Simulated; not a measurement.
# AlN (F-43m): B_Al, q = +1

One charge state (+1) of a substitutional impurity in AlN (F-43m), run in a cell of 54 host atoms with 1 Al taken out and 1 B put in.

Program: an electronic-structure code. Level of theory: plane-wave PAW DFT, r2SCAN; relaxation and single points of a defect supercell at fixed charge in a uniform background. Results are calculated unless marked as measured.

## (1) The structure

The cell holds 54 atoms: 26 Al, 27 N and 1 B. Cell: a = 9.269 Å, b = 9.269 Å, c = 9.269 Å, α = 60.0°, β = 60.0°, γ = 60.0°. It derives from AlN (space group F-43m). Nearest the centre at fractional (0.333, 0.667, 0.667): B35 at 0.00 Å, N34 at 1.89 Å, N30 at 1.89 Å, N18 at 1.89 Å, N36 at 1.89 Å, Al23 at 3.09 Å, Al31 at 3.09 Å, Al5 at 3.09 Å. The cell carries charge +1.

Structure file:

```xyz
54
Lattice="0.0000 6.5542 6.5542 6.5542 0.0000 6.5542 6.5542 6.5542 0.0000" Properties=species:S:1:pos:R:3 pbc="T T T"
Al    0.0000    0.0000    0.0000
N     1.0924    1.0924    1.0924
Al    2.1847    2.1847    0.0000
N     3.2771    3.2771    1.0924
Al    4.3695    4.3695    0.0000
N     5.4618    5.4618    1.0924
Al    2.1847    0.0000    2.1847
N     3.2771    1.0924    3.2771
Al    4.3695    2.1847    2.1847
N     5.4618    3.2771    3.2771
Al    6.5542    4.3695    2.1847
N     7.6466    5.4618    3.2771
Al    4.3695    0.0000    4.3695
N     5.4618    1.0924    5.4618
Al    6.5542    2.1847    4.3695
N     7.6466    3.2771    5.4618
Al    8.7389    4.3695    4.3695
N     9.8313    5.4618    5.4618
Al    0.0000    2.1847    2.1847
N     1.0924    3.2771    3.2771
Al    2.1847    4.3695    2.1847
N     3.2771    5.4618    3.2771
Al    4.3695    6.5542    2.1847
N     5.4618    7.6466    3.2771
Al    2.1847    2.1847    4.3695
N     3.2771    3.2771    5.4618
Al    4.3695    4.3695    4.3695
N     5.4618    5.4618    5.4618
Al    6.5542    6.5542    4.3695
N     7.6466    7.6466    5.4618
Al    4.3695    2.1847    6.5542
N     5.4618    3.2771    7.6466
Al    6.5542    4.3695    6.5542
N     7.6466    5.4618    7.6466
B     8.7389    6.5542    6.5542
N     9.8313    7.6466    7.6466
Al    0.0000    4.3695    4.3695
N     1.0924    5.4618    5.4618
Al    2.1847    6.5542    4.3695
N     3.2771    7.6466    5.4618
Al    4.3695    8.7389    4.3695
N     5.4618    9.8313    5.4618
Al    2.1847    4.3695    6.5542
N     3.2771    5.4618    7.6466
Al    4.3695    6.5542    6.5542
N     5.4618    7.6466    7.6466
Al    6.5542    8.7389    6.5542
N     7.6466    9.8313    7.6466
Al    4.3695    4.3695    8.7389
N     5.4618    5.4618    9.8313
Al    6.5542    6.5542    8.7389
N     7.6466    7.6466    9.8313
Al    8.7389    8.7389    8.7389
N     9.8313    9.8313    9.8313
```

Screening for the image-charge correction: ε∞ = 4.64, ε0 = 8.51, computed on the host (DFPT, PBEsol, on the r2SCAN cell), and a cell off the functional's own equilibrium shifts the ionic part.

The cell's shortest repeat is 9.3 Å.

Spin is on, and the cell's moment is fixed at 1 μB.

## (2) Relaxation, r2SCAN

Each atom starts 0.05 Å or so off its site in a random direction: a symmetric start keeps its symmetry, and would miss off-centre moves and Jahn–Teller distortions. Forces are taken at one point at (¼, ¼, ¼). The cell holds 1 electron fewer than the neutral one, with a uniform background that keeps it neutral on the whole. The electron count is odd, so at least one spin is unpaired; this run locks the moment at 1 μB.

Input file qp1_M1.relax/input.yaml:

```yaml
crystal:
  lattice:
    - [0.0, 6.55418986, 6.55418986]
    - [6.55418986, 0.0, 6.55418986]
    - [6.55418986, 6.55418986, 0.0]
  atoms:
    - { symbol: Al, position: [0.0, 0.0, 0.0] }
    - { symbol: "N", position: [0.08333333, 0.08333333, 0.08333333] }
    - { symbol: Al, position: [0.0, 0.0, 0.33333333] }
    - { symbol: "N", position: [0.08333333, 0.08333333, 0.41666667] }
    - { symbol: Al, position: [0.0, 0.0, 0.66666667] }
    - { symbol: "N", position: [0.08333333, 0.08333333, 0.75] }
    - { symbol: Al, position: [0.0, 0.33333333, 0.0] }
    - { symbol: "N", position: [0.08333333, 0.41666667, 0.08333333] }
    - { symbol: Al, position: [0.0, 0.33333333, 0.33333333] }
    - { symbol: "N", position: [0.08333333, 0.41666667, 0.41666667] }
    - { symbol: Al, position: [0.0, 0.33333333, 0.66666667] }
    - { symbol: "N", position: [0.08333333, 0.41666667, 0.75] }
    - { symbol: Al, position: [0.0, 0.66666667, 0.0] }
    - { symbol: "N", position: [0.08333333, 0.75, 0.08333333] }
    - { symbol: Al, position: [0.0, 0.66666667, 0.33333333] }
    - { symbol: "N", position: [0.08333333, 0.75, 0.41666667] }
    - { symbol: Al, position: [0.0, 0.66666667, 0.66666667] }
    - { symbol: "N", position: [0.08333333, 0.75, 0.75] }
    - { symbol: Al, position: [0.33333333, 0.0, 0.0] }
    - { symbol: "N", position: [0.41666667, 0.08333333, 0.08333333] }
    - { symbol: Al, position: [0.33333333, 0.0, 0.33333333] }
    - { symbol: "N", position: [0.41666667, 0.08333333, 0.41666667] }
    - { symbol: Al, position: [0.33333333, 0.0, 0.66666667] }
    - { symbol: "N", position: [0.41666667, 0.08333333, 0.75] }
    - { symbol: Al, position: [0.33333333, 0.33333333, 0.0] }
    - { symbol: "N", position: [0.41666667, 0.41666667, 0.08333333] }
    - { symbol: Al, position: [0.33333333, 0.33333333, 0.33333333] }
    - { symbol: "N", position: [0.41666667, 0.41666667, 0.41666667] }
    - { symbol: Al, position: [0.33333333, 0.33333333, 0.66666667] }
    - { symbol: "N", position: [0.41666667, 0.41666667, 0.75] }
    - { symbol: Al, position: [0.33333333, 0.66666667, 0.0] }
    - { symbol: "N", position: [0.41666667, 0.75, 0.08333333] }
    - { symbol: Al, position: [0.33333333, 0.66666667, 0.33333333] }
    - { symbol: "N", position: [0.41666667, 0.75, 0.41666667] }
    - { symbol: B, position: [0.33333333, 0.66666667, 0.66666667] }
    - { symbol: "N", position: [0.41666667, 0.75, 0.75] }
    - { symbol: Al, position: [0.66666667, 0.0, 0.0] }
    - { symbol: "N", position: [0.75, 0.08333333, 0.08333333] }
    - { symbol: Al, position: [0.66666667, 0.0, 0.33333333] }
    - { symbol: "N", position: [0.75, 0.08333333, 0.41666667] }
    - { symbol: Al, position: [0.66666667, 0.0, 0.66666667] }
    - { symbol: "N", position: [0.75, 0.08333333, 0.75] }
    - { symbol: Al, position: [0.66666667, 0.33333333, 0.0] }
    - { symbol: "N", position: [0.75, 0.41666667, 0.08333333] }
    - { symbol: Al, position: [0.66666667, 0.33333333, 0.33333333] }
    - { symbol: "N", position: [0.75, 0.41666667, 0.41666667] }
    - { symbol: Al, position: [0.66666667, 0.33333333, 0.66666667] }
    - { symbol: "N", position: [0.75, 0.41666667, 0.75] }
    - { symbol: Al, position: [0.66666667, 0.66666667, 0.0] }
    - { symbol: "N", position: [0.75, 0.75, 0.08333333] }
    - { symbol: Al, position: [0.66666667, 0.66666667, 0.33333333] }
    - { symbol: "N", position: [0.75, 0.75, 0.41666667] }
    - { symbol: Al, position: [0.66666667, 0.66666667, 0.66666667] }
    - { symbol: "N", position: [0.75, 0.75, 0.75] }
  host:
    repeats: [3, 3, 3]
    atoms:
      - { symbol: Al, position: [0.0, 0.0, 0.0] }
      - { symbol: "N", position: [0.25, 0.25, 0.25] }
total_charge: 1
basis:
  ecutwfc: 500
  xc_grid: 2
hamiltonian:
  xc: r2scan
  pseudopotentials: { kind: paw, paw: { folder: soft_1 } }
kpoints:
  mp_grid: { grid: [1, 1, 1], shift: [0.25, 0.25, 0.25] }
magnetization:
  spin_polarized: true
  initial_magnetization: 1
  spin_locking: { lock_magnetization: hard }
scf:
  occupations: { method: fixed }
  max_iter: 60
output:
  forces: true
  charged_corrections:
    epsilon: 4.64
    static_epsilon: 8.51
    defect_position: [0.333333, 0.666667, 0.666667]
relax:
  f_tol: 0.02
  max_steps: 80
  random_displacement: { amplitude: 0.05, seed: 9071 }
checkpoint:
  write: "../qp1_M1.relax.run"
  compress: false
  write_wavefunctions: true
  write_every: 100000
```

Launch:

```sh
dft run input.yaml --threads 4 --pin off --max-ram 7536MiB --backend cpu --events-out ev --progress --plain --runs-dir out
```

Numbers of over 12 decimals in the logs are rounded to 6 here.

The program printed:

```text
[... repeated set-up lines and file paths are left out, and long positions are rounded to six places ...]
Warning: This run holds its total moment fixed (magnetization.spin_locking.lock_magnetization: hard) and mixes its density by anderson or broyden (scf.mixing.algorithm, typed or taken by auto). [...]
Engine: dft, aarch64-unknown-linux-gnu
Pseudopotentials: kind: paw
Pseudopotential: Al, paw, valence charge 3, recommended cutoff 500 eV (meta_gga), soft_1/Al.paw
Pseudopotential: N, paw, valence charge 5, recommended cutoff 500 eV (meta_gga), soft_1/N.paw
Pseudopotential: B, paw, valence charge 3, recommended cutoff 500 eV (meta_gga), soft_1/B.paw
Functional definition: r2SCAN
  parameter k0 = 0.174
  parameter k1 = 0.065
  parameter a1 = 4.9479
  exchange = r2scan_x(k0 = k0, k1 = k1, a1 = a1)
  correlation = r2scan_c
Crystal: 54 atoms, lattice volume = 563.102 Å³
Basis set: ecut = 500 eV, 14331 PW (Γ), exchange–correlation on 144×144×144 points (8 copies of the dense FFT grid, shifted against one another)
Bands: 162, of which v1, the nominal top of the filled ones, is band 108 counted from 1 (107 counted from 0)
Symmetry: 1 space group operations
k-points: 1
Non-local potential: Al, projectors of the file, l = 0: 2, l = 1: 2, l = 2: 1
Non-local potential: N, projectors of the file, l = 0: 2, l = 1: 2, l = 2: 1
Non-local potential: B, projectors of the file, l = 0: 2, l = 1: 2, l = 2: 1
PAW form: soft (Blöchl's): semilocal exchange-correlation on the pseudo side does not see the compensation charge
PAW frozen core: Al, regenerated for the run's functional (the file was generated under x = pbe(κ = 0.804, μ = 0.219515), c = pbe(β = 0.066725))
PAW frozen core: N, regenerated for the run's functional (the file was generated under x = pbe(κ = 0.804, μ = 0.219515), c = pbe(β = 0.066725))
PAW frozen core: B, regenerated for the run's functional (the file was generated under x = pbe(κ = 0.804, μ = 0.219515), c = pbe(β = 0.066725))
PAW one-centre angular grid: Al, 302 points (default); XC on 160 Gauss nodes
PAW one-centre angular grid: N, 302 points (default); XC on 160 Gauss nodes
PAW one-centre angular grid: B, 302 points (default); XC on 223 of its mesh's 2233 points in the sphere
Initial density: superposition of atomic densities (chi_scale 0.1, normalization cell, long waves kept (reshape's long-wave potential 0.12 eV rms))
Starting moments: Σ|m| = 1 μB on 54 of 54 sites
Initial wavefunctions: pseudopotential atomic-orbital guess
Functional: x = r2scan, c = r2scan; τ floored in thin density (d = 2e-4 eV/Å³)
SCF iter   1: F=—  HF=-24714.625088 eV  |F-HF|=—  |Δ(HF+E_count)|=         —  Δρ=7.07e-2 (↑7.05e-2 ↓7.07e-2)  dr2=1.40e2  dr2_τ=3.77e0  dr2_m=2.10e-1  M=1.000 μB ∫|m|=1.012 μB  β_m=1.20  ethr=3.10e-3  ⟨swp⟩=5.0  Hψ=1070  notcnv=0  defer=100
preconditioner: auto → Resta (q_TF=auto, 2.324 Å⁻¹)  ε∞=3.3  [insulator: Δε(μ)=0.172 eV  Ē_g=15.171 eV  n_scr=112 (ndim 8)  ℏωp=22.9 eV  f_vac=0.000  ε∞_Penn≈3.3]
spin=Collinear: Resta preconditioning applied to the charge; magnetization (m = ρ↑ − ρ↓) channel mixes plain (no charge-response kernel on spin).
SCF iter   2: F=—  HF=-24686.475700 eV  |F-HF|=—  |Δ(HF+E_count)|=    2.81e1  Δρ=3.64e-2 (↑3.64e-2 ↓3.58e-2)  dr2=3.72e1  dr2_τ=3.09e-1  dr2_m=8.49e-3  M=1.000 μB ∫|m|=1.150 μB  β_m=1.20  ethr=3.10e-3  ⟨swp⟩=3.0  Hψ=570  notcnv=0  defer=103  κ⁻¹=1.0e0(r=1)
SCF iter   3: F=—  HF=-24682.326583 eV  |F-HF|=—  |Δ(HF+E_count)|=    4.15e0  Δρ=2.06e-2 (↑1.81e-2 ↓2.06e-2)  dr2=5.46e0  dr2_τ=6.60e-2  dr2_m=1.38e-1  M=1.000 μB ∫|m|=1.327 μB  β_m=1.20  ethr=3.10e-3  ⟨swp⟩=4.0  Hψ=459  notcnv=0  defer=100  κ⁻¹=7.2e-2(r=2)
SCF iter   4: F=—  HF=-24682.695828 eV  |F-HF|=—  |Δ(HF+E_count)|=   3.69e-1  Δρ=1.35e-2 (↑1.35e-2 ↓1.35e-2)  dr2=2.42e0  dr2_τ=3.06e-2  dr2_m=4.06e-3  M=1.000 μB ∫|m|=1.246 μB  β_m=1.20  ethr=2.54e-3  ⟨swp⟩=2.0  Hψ=347  notcnv=0  defer=101  κ⁻¹=1.4e-2(r=3)
SCF iter   5: F=—  HF=-24682.923541 eV  |F-HF|=—  |Δ(HF+E_count)|=   2.28e-1  Δρ=7.29e-3 (↑5.71e-3 ↓7.29e-3)  dr2=6.54e-1  dr2_τ=9.28e-3  dr2_m=2.48e-2  M=1.000 μB ∫|m|=1.227 μB  β_m=1.20  ethr=1.13e-3  ⟨swp⟩=2.0  Hψ=321  notcnv=0  defer=103  κ⁻¹=2.5e-3(r=4)
SCF iter   6: F=—  HF=-24682.935029 eV  |F-HF|=—  |Δ(HF+E_count)|=   1.15e-2  Δρ=3.57e-3 (↑3.57e-3 ↓3.41e-3)  dr2=1.44e-1  dr2_τ=2.82e-3  dr2_m=3.56e-3  M=1.000 μB ∫|m|=1.197 μB  β_m=1.20  ethr=3.04e-4  ⟨swp⟩=2.0  Hψ=370  notcnv=0  defer=104  κ⁻¹=2.2e-3(r=5)
SCF iter   7: F=—  HF=-24682.967762 eV  |F-HF|=—  |Δ(HF+E_count)|=   3.27e-2  Δρ=1.35e-3 (↑8.63e-4 ↓1.35e-3)  dr2=2.01e-2  dr2_τ=4.24e-4  dr2_m=1.69e-3  M=1.000 μB ∫|m|=1.192 μB  β_m=1.20  ethr=6.68e-5  ⟨swp⟩=2.0  Hψ=392  notcnv=0  defer=104  κ⁻¹=2.9e-4(r=6)
SCF iter   8: F=—  HF=-24682.969824 eV  |F-HF|=—  |Δ(HF+E_count)|=   2.06e-3  Δρ=5.98e-4 (↑5.82e-4 ↓5.98e-4)  dr2=4.14e-3  dr2_τ=7.62e-5  dr2_m=4.62e-5  M=1.000 μB ∫|m|=1.189 μB  β_m=1.20  ethr=9.34e-6  ⟨swp⟩=2.5  Hψ=399  notcnv=0  defer=105  κ⁻¹=3.8e-5(r=7)
SCF iter   9: F=—  HF=-24682.970387 eV  |F-HF|=—  |Δ(HF+E_count)|=   5.63e-4  Δρ=3.24e-4 (↑3.03e-4 ↓3.24e-4)  dr2=1.22e-3  dr2_τ=1.98e-5  dr2_m=1.89e-5  M=1.000 μB ∫|m|=1.191 μB  β_m=1.20  ethr=1.92e-6  ⟨swp⟩=2.5  Hψ=460  notcnv=0  defer=105  κ⁻¹=5.6e-6(r=8)
[...]
relax step  19: F+E_penalty+E_count = -24686.20741328 eV  Δ(F+E_penalty+E_count) = -1.191e-3 eV  max|allowed force component| = 1.471e-2 eV/Å  Δτ_max = 0.0050 Å  (7 SCF iters, accepted)
NSCF: frozen V_eff on 1 k-points
the band table was solved once a step of the walk had ended and its energy, with any forces and stress, was formed, with the checks that follow a solve (1906 applications of the Hamiltonian). They found nothing against the state; [...]
iter 1 solved again at ethr=2.00e-11 eV; its pass at ethr=3.10e-3 eV (dr2=4.29e-8 eV) is discarded
SCF iter   1: F=—  HF=-24686.207413 eV  |F-HF|=—  |Δ(HF+E_count)|=         —  Δρ=1.83e-6 (↑1.83e-6 ↓1.69e-6)  dr2=4.29e-8  dr2_τ=7.12e-10  dr2_m=1.30e-9  M=1.000 μB ∫|m|=1.151 μB  β_m=1.20  ethr=2.00e-11  ⟨swp⟩=1.0  Hψ=906  notcnv=0
SCF iter   2: F=-24686.207413 eV  HF=-24686.207413 eV  |F-HF|=1.10e-8  |Δ(HF+E_count)|=   1.22e-8  Δρ=1.23e-6 (↑1.23e-6 ↓1.23e-6)  dr2=2.34e-8  dr2_τ=2.26e-10  dr2_m=4.60e-11  M=1.000 μB ∫|m|=1.151 μB  ethr=2.00e-11  ⟨swp⟩=2.5  Hψ=548  notcnv=0
SCF 20 converged in 2 iterations: F = -24686.207413 eV  dr2 = 2.34e-8
NSCF: frozen V_eff on 1 k-points
the band table was solved once a step of the walk had ended and its energy, with any forces and stress, was formed, with the checks that follow a solve (1261 applications of the Hamiltonian). They found nothing against the state; [...]
SCF converged after 2 iterations
Stability not checked: this state was not tested for a lower state beside it, because the mixer in use, unlike msr1, does not test its closes by its own steps (another_mixer; see scf.mixing.algorithm and scf.lower_state_search)
Magnetization: 1.0000 μB (108.0000 up, 107.0000 down)
Absolute magnetization: 1.1537 μB (∫|ρ↑−ρ↓|, with the PAW one-centre terms)
Spin contamination: 0.0062 ħ² per cell (⟨S²⟩ above its minimum at these occupations)
Per-site moments (μB) at R_I (Å): [(-1.527327217903963e-5, 0.778227), (-0.000319937, 0.777362), (1.866819066000963e-5, 0.777460), [... 51 left out ...]
Free energy (F): -24686.207413 eV
Harris-Foulkes:  -24686.207413 eV  (|F-HF|=1.10e-8)
Internal energy: -24686.207413 eV  (E = F + TS)
E sigma→0 (E₀):  -24686.207413 eV
Fermi energy:    6.582864 (↑ 6.574432, ↓ 6.582864) eV
--- Per-component energies (eV) ---
  E_band       = 275.844639
  E_kinetic    = 4258.979914
  E_local      = -5766.186969  (includes V_loc(G=0)·N_el)
  E_nonlocal   = 1171.268675
  E_hartree    = 2136.065628
  E_xc         = -2579.437462
  E_vxc        = -3168.487852  (∫ρ·V_xc dr)
  E_paw        = -15936.869246  (= ΣΔE_a)
  E_vpaw       = -661.182657  (= ΣTr[D̂ρ^β])
  E_aug_tail   = -0.000139  (compensation charges beyond the density's cutoff)
  E_vtau       = 169.322349  (kinetic-family band-sum trace: ∫τ·v_τ [+ j·A + Jᵃ·Aᵃ] dr)
  E_ewald      = -7967.648311
  E_core_change = -2.379502  (= ΣΔE_core)
  E_smearing   = -0.000000  (= −TS)
  E_closure    = -0.000000  (closes the sum)
  E_deformation_potential = 16.996890  (in the stress; not in F)
  Σ components = -24686.207413   (vs F -24686.207413, Δ=0.00e0)
--- Forces (eV/Å), atoms counted from 1 ---
  atom   1  Al    -0.00254810     0.00173840     0.00014242
  atom   2  N     -0.00032808    -0.00037556     0.00247670
  [... 2 atoms left out ...]
  atom   5  Al    -0.00130359     0.00387028    -0.00342267
  [... 7 atoms left out ...]
  atom  13  Al     0.00200128     0.00260321    -0.00359846
  [... 4 atoms left out ...]
  atom  18  N      0.00072596    -0.00216055    -0.00067050
  [... 4 atoms left out ...]
  atom  23  Al    -0.00278446     0.00512971    -0.00462770
  [... 6 atoms left out ...]
  atom  30  N      0.00214408    -0.00482698     0.00339732
  atom  31  Al    -0.00172310     0.00398168    -0.00050359
  [... 2 atoms left out ...]
  atom  34  N      0.00537775     0.00454858    -0.00641588
  atom  35  B     -0.01495924    -0.00308426     0.00610617
  atom  36  N      0.00030371     0.00102971     0.00061213
  [... 16 atoms left out ...]
  atom  53  Al    -0.00119045     0.00361482    -0.00062036
  [... 1 atom left out ...]
  max |Σ_I F_I| component: 1.64e-2 eV/Å
--- Charged-cell corrections in eV (Makov–Payne, q = +1.000 e, ε = 8.510) ---
  F (periodic)     = -24686.207413  (uncorrected; the corrections below are reported, never added to it)
  E_corr1          = +0.295917  (monopole, q²α_M/2εL)
  F Makov-Payne    = -24685.911497  (F + E_corr1; no measured alignment; for a localised charge, not one spread in a band: unchecked)
  no potential alignment in this run, which stands beside a crystal: run the host's input off dft write-host-input, and read the two finished runs by dft place-levels (neither reads a slab, a wire or a sheet, whose cell leaves a vacuum)
--- Band table (eV) ---
  k-point 0 ↑: bands = ["-9.3443", "-8.6454", "-8.2821", "-7.9909", [... 154 left out ...] "17.9224", "17.9337", "18.1106", "18.4893"]
  k-point 0 ↓: bands = ["-9.2961", "-8.6037", "-8.1616", "-7.9197", [... 154 left out ...] "17.9280", "17.9777", "18.1461", "18.5055"]
--- Relaxed structure (19 steps of the walk, 18 accepted, 0 SCFs on fresh bases) ---
  F+E_penalty+E_count = -24686.20741328 eV   max|allowed force component| = 1.471e-2 eV/Å
  atoms:
    - { symbol: Al, position: [-0.001914, -0.000342, 0.003649] }
    - { symbol: N, position: [0.083150, 0.083072, 0.085276] }
    [... 2 atoms left out ...]
    - { symbol: Al, position: [0.005589, -0.002258, 0.667190] }
    [... 7 atoms left out ...]
    - { symbol: Al, position: [0.002853, 0.663462, 0.003971] }
    [... 4 atoms left out ...]
    - { symbol: N, position: [0.115051, 0.736621, 0.747004] }
    [... 4 atoms left out ...]
    - { symbol: Al, position: [0.328950, -0.002209, 0.666743] }
    [... 6 atoms left out ...]
    - { symbol: N, position: [0.402235, 0.449405, 0.747037] }
    - { symbol: Al, position: [0.329409, 0.663799, 0.003240] }
    [... 2 atoms left out ...]
    - { symbol: N, position: [0.431605, 0.765959, 0.370021] }
    - { symbol: B, position: [0.311547, 0.646003, 0.730734] }
    - { symbol: N, position: [0.401718, 0.736135, 0.746546] }
    [... 16 atoms left out ...]
    - { symbol: Al, position: [0.663334, 0.663345, 0.666774] }
    [... 1 atom left out ...]
```

It took 6 min on 4 threads of Arm Neoverse V1, shared host; peak memory 1.8 GiB; 24 min of CPU time.

The steps of the relaxation:

```
step  energy less that of the first step (eV)  largest force component (eV/Å)
   1                                   0.0000                          2.1707
   2                                  -1.8195                          1.0809
   3                                  -2.5069                          0.3699
   4                                  -2.5182                          0.2959
   5                                  -2.5332                          0.0725
   6                                  -2.5342                          0.0315
   7                                  -2.5345                          0.0304
   8                                  -2.5355                          0.0524
   9                                  -2.5362                          0.0524
  10                                  -2.5380                          0.0946
  11                                  -2.5389                          0.0716
  12                                  -2.5456                          0.1651
  13                                  -2.7375                          1.0509
  14                                  -3.0162                          1.0463
  15                                  -2.4798                          2.3612
  16                                  -3.2050                          0.3281
  17                                  -3.2340                          0.0902
  18                                  -3.2355                          0.0646
  19                                  -3.2366                          0.0147
```

Relaxation step 15 was tried and not accepted.

The atoms that moved most (Å, from the sites as typed, ahead of the random displacement, the mean shift of all atoms taken out):

```
atom      dx      dy      dz  length
 B35   0.277   0.277  -0.276   0.479
 N34  -0.208  -0.208   0.205   0.359
 N36  -0.121  -0.121  -0.187   0.253
 N18  -0.114   0.188   0.122   0.252
 N30   0.188  -0.114   0.122   0.252
Al33  -0.060  -0.060  -0.018   0.086
Al21   0.019  -0.055   0.051   0.078
Al51  -0.055   0.019   0.051   0.077
```

The largest force component ends at 0.0147 eV/Å, within the tolerance of 0.02 eV/Å. The energy fell by 3.24 eV, counted from the randomly displaced start.

Neighbours of B35 at the end:

```
atom  distance (Å)
 N36         1.537
 N18         1.539
 N30         1.539
Al31         2.701
Al13         2.707
Al25         2.707
 N34         2.730
Al53         3.083
Al23         3.083
 Al5         3.086
Al47         3.086
Al17         3.090
Al29         3.090
```

(Continued in part 2 of 2.)

[Logs are printed without paths, hosts, clocks, repeated set-up lines and the standing remarks that a program may print on its own settings, such as how far it seeks lower states.]

[Hosts, paths, dates, database ids (printed as entryN), source tags and the programs' standing remarks are cut or masked in the printed files.]

[A defect's name tells the site on which it was built; relaxed atoms can leave that site.]

[For some hosts the program warned that the k-mesh of the response run may be too coarse for force constants and the static dielectric constant; such warnings are not shown here.]
